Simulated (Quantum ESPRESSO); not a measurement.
# The (210) face of bcc Li (12-atom slab): surface electronic structure

Aim: the bands that angle-resolved photoemission would see on the (210) face of bcc Li (12-atom slab), and the vacuum level.

Method: DFT, PBEsol, plane waves, ultrasoft GBRV pseudopotentials, scalar-relativistic, in Quantum ESPRESSO 7.5.

## (1) The starting structure

It takes space group Im-3m (No. 229, cubic). The conventional cell has a = 3.509 Å, b = 3.509 Å, c = 3.509 Å, α = 90.00°, β = 90.00°, γ = 90.00°. Li has 8 Li at 3.04 Å nearest.

## (2) The crystal that the slab is cut from: self-consistent run

The crystal itself, as given and without relaxation, is the reference for what the surface changes.

Contents of scf.in:

```
&control
  calculation = 'scf'
  prefix = 'pes'
  outdir = './tmp'
  pseudo_dir = './pp'
  tprnfor = .true.
  tstress = .true.
/
&system
  ibrav = 0
  nat = 1
  ntyp = 1
  ecutwfc = 40.0
  ecutrho = 200.0
  occupations = 'smearing'
  nbnd = 14
  smearing = 'fd'
  degauss = 0.00367
/
&electrons
  conv_thr = 1e-09
  mixing_beta = 0.5
  electron_maxstep = 120
/
ATOMIC_SPECIES
Li 6.9400 li_pbesol_v1.4.uspp.F.UPF
CELL_PARAMETERS angstrom
 -1.754650000 1.754650000 1.754650000
 1.754650000 -1.754650000 1.754650000
 1.754650000 1.754650000 -1.754650000
ATOMIC_POSITIONS crystal
Li 0.000000000 0.000000000 0.000000000
K_POINTS automatic
16 16 16 0 0 0
```

Started as:

```console
OMP_NUM_THREADS=1 mpirun -n 8 pw.x -nk 8 -in scf.in > scf.out
```

Log:

```text
Program PWSCF v.7.5 starts

     This program is part of the open-source Quantum ESPRESSO suite
     for quantum simulation of materials; please cite
         "P. Giannozzi et al., J. Phys.:Condens. Matter 21 395502 (2009);
         "P. Giannozzi et al., J. Phys.:Condens. Matter 29 465901 (2017);
         "P. Giannozzi et al., J. Chem. Phys. 152 154105 (2020);
          URL
     in publications or presentations arising from this work. More details at

     Parallel version (MPI & OpenMP), running on       8 processor cores
     Number of MPI processes:                 8
     Threads/MPI process:                     1

     MPI processes distributed on     1 nodes
     144726 MiB available memory on the printing compute node when the environment starts

     Current dimensions of program PWSCF are:
     Max number of different atomic species (ntypx) = 10
     Max number of k-points (npk) =  40000
     Max angular momentum in pseudopotentials (lmaxx) =  4
     Message from routine setup:
     using ibrav=0 with symmetry is DISCOURAGED, use correct ibrav instead

     K-points division:     npool     =       8
     Subspace diagonalization in iterative solution of the eigenvalue problem:
     a serial algorithm will be used

     G-vector sticks info
     --------------------
     sticks:   dense  smooth     PW     G-vecs:    dense   smooth      PW
     Sum         487     399    159                 6963     5017    1253

     Using Slab Decomposition

     bravais-lattice index     =            0
     lattice parameter (alat)  =       5.7431  a.u.
     unit-cell volume          =     145.8237 (a.u.)^3
     number of atoms/cell      =            1
     number of atomic types    =            1
     number of electrons       =         3.00
     number of Kohn-Sham states=           14
     kinetic-energy cutoff     =      40.0000  Ry
     charge density cutoff     =     200.0000  Ry
     scf convergence threshold =      1.0E-09
     mixing beta               =       0.5000
     number of iterations used =            8  plain     mixing
     Exchange-correlation= SLA  PW   PSX  PSC
                           (   1   4  10   8   0   0   0)

     celldm(1)=   5.743148  celldm(2)=   0.000000  celldm(3)=   0.000000
     celldm(4)=   0.000000  celldm(5)=   0.000000  celldm(6)=   0.000000

     crystal axes: (cart. coord. in units of alat)
               a(1) = (  -0.577350   0.577350   0.577350 )
               a(2) = (   0.577350  -0.577350   0.577350 )
               a(3) = (   0.577350   0.577350  -0.577350 )

     reciprocal axes: (cart. coord. in units 2 pi/alat)
               b(1) = ( -0.000000  0.866025  0.866025 )
               b(2) = (  0.866025 -0.000000  0.866025 )
               b(3) = (  0.866025  0.866025  0.000000 )

     PseudoPot. # 1 for Li read from file:
     ./pp/li_pbesol_v1.4.uspp.F.UPF
     Pseudo is Ultrasoft, Zval =  3.0
     Generated by new atomic code, or converted to UPF format
     Using radial grid of  751 points,  5 beta functions with:
                l(1) =   0
                l(2) =   0
                l(3) =   0
                l(4) =   1
                l(5) =   1
     Q(r) pseudized with 10 coefficients,  rinner =    1.150   1.150   1.150

     atomic species   valence    mass     pseudopotential
     Li                3.00     6.94000     Li( 1.00)

     48 Sym. Ops., with inversion, found

   Cartesian axes

     site n.     atom                  positions (alat units)
         1        Li     tau(   1) = (   0.0000000   0.0000000   0.0000000  )

     number of k points=   145  Fermi-Dirac smearing, width (Ry)=  0.0037

     Number of k-points >= 100: set verbosity='high' to print them.

     Dense  grid:     6963 G-vectors     FFT dimensions: (  25,  25,  25)

     Smooth grid:     5017 G-vectors     FFT dimensions: (  24,  24,  24)

     Estimated max dynamical RAM per process >       8.02 MB

     Estimated total dynamical RAM >      52.29 MB

     Initial potential from superposition of free atoms

     starting charge       2.5492, renormalised to       3.0000
     Starting wfcs are    5 randomized atomic wfcs +    9 random wfcs

     total cpu time spent up to now is        0.2 secs

     per-process dynamical memory:    11.2 Mb

     Self-consistent Calculation

     iteration #  1     ecut=    40.00 Ry     beta= 0.50
     Davidson diagonalization with overlap
     ethr =  1.00E-02,  avg # of iterations =  6.5

     total cpu time spent up to now is        0.5 secs

     total energy              =     -14.38543222 Ry
     estimated scf accuracy    <       0.16761915 Ry

     iteration #  2     ecut=    40.00 Ry     beta= 0.50
     Davidson diagonalization with overlap
     ethr =  5.59E-03,  avg # of iterations =  1.0

     total cpu time spent up to now is        0.7 secs

     total energy              =     -14.36680762 Ry
     estimated scf accuracy    <       0.03058552 Ry

     iteration #  3     ecut=    40.00 Ry     beta= 0.50
     Davidson diagonalization with overlap
     ethr =  1.02E-03,  avg # of iterations =  1.0

     total cpu time spent up to now is        0.8 secs

     total energy              =     -14.36967416 Ry
     estimated scf accuracy    <       0.00009235 Ry

     iteration #  4     ecut=    40.00 Ry     beta= 0.50
     Davidson diagonalization with overlap
     ethr =  3.08E-06,  avg # of iterations =  5.7

     total cpu time spent up to now is        1.1 secs

     total energy              =     -14.36990146 Ry
     estimated scf accuracy    <       0.00000131 Ry

     iteration #  5     ecut=    40.00 Ry     beta= 0.50
     Davidson diagonalization with overlap
     ethr =  4.38E-08,  avg # of iterations =  1.7

     total cpu time spent up to now is        1.3 secs

     total energy              =     -14.36990236 Ry
     estimated scf accuracy    <       0.00000017 Ry

     iteration #  6     ecut=    40.00 Ry     beta= 0.50
     Davidson diagonalization with overlap
     ethr =  5.80E-09,  avg # of iterations =  1.7

     total cpu time spent up to now is        1.4 secs

     total energy              =     -14.36990239 Ry
     estimated scf accuracy    <          7.4E-09 Ry

     iteration #  7     ecut=    40.00 Ry     beta= 0.50
     Davidson diagonalization with overlap
     ethr =  2.48E-10,  avg # of iterations =  1.3

     total cpu time spent up to now is        1.6 secs

     total energy              =     -14.36990239 Ry
     estimated scf accuracy    <          2.3E-09 Ry

     iteration #  8     ecut=    40.00 Ry     beta= 0.50
     Davidson diagonalization with overlap
     ethr =  7.57E-11,  avg # of iterations =  1.2

     total cpu time spent up to now is        1.8 secs

     End of self-consistent calculation

     Number of k-points >= 100: set verbosity='high' to print the bands.

     the Fermi energy is     0.7402 ev

!    total energy              =     -14.36990239 Ry
     estimated scf accuracy    <          4.9E-11 Ry
     smearing contrib. (-TS)   =      -0.00031591 Ry
     internal energy E=F+TS    =     -14.36958649 Ry

     The total energy is F=E-TS. E is the sum of the following terms:
     one-electron contribution =      -9.85477172 Ry
     hartree contribution      =       3.69083032 Ry
     xc contribution           =      -3.26671287 Ry
     ewald contribution        =      -4.93893221 Ry

     convergence has been achieved in   8 iterations

     Forces acting on atoms (cartesian axes, Ry/au):

     atom    1 type  1   force =     0.00000000    0.00000000    0.00000000

     Total force =     0.000000     Total SCF correction =     0.000000

     Computing stress (Cartesian axis) and pressure

          total   stress  (Ry/bohr**3)                   (kbar)     P=       -7.95
  -0.00005401   0.00000000  -0.00000000           -7.95        0.00       -0.00
   0.00000000  -0.00005401  -0.00000000            0.00       -7.95       -0.00
  -0.00000000  -0.00000000  -0.00005401           -0.00       -0.00       -7.95

     XML data file, charge density, pseudopotentials, collected wavefunctions

     Called by init_run:

     Called by electrons:

     Called by c_bands:

     Called by *egterg:

     Called by h_psi:
                                        0.00s GPU  (     527 calls)

     General routines

     Parallel routines

=------------------------------------------------------------------------------=
   JOB DONE.
=------------------------------------------------------------------------------=
```

Wall time 2.4 s (8 MPI ranks of Arm Neoverse V2, shared host); 18 s of CPU time.

Numbers from this step:

```yaml
free_energy: -195.5125 eV
fermi_energy: 0.7402 eV
pressure: -0.795 GPa
```

The run ends at a pressure of -0.80 GPa.

(Continued in part 2 of 9.)

[Logs are printed without paths, hosts, clocks, repeated set-up lines and the standing remarks that a program may print on its own settings, such as how far it seeks lower states.]

[Hosts, paths, dates, database ids (printed as entryN), source tags and the programs' standing remarks are cut or masked in the printed files.]

[Maps of the electrostatic potential energy from the unnamed code leave out the sawtooth potential of an applied field or a dipole correction, so their vacuum need not be flat; work functions include it.]
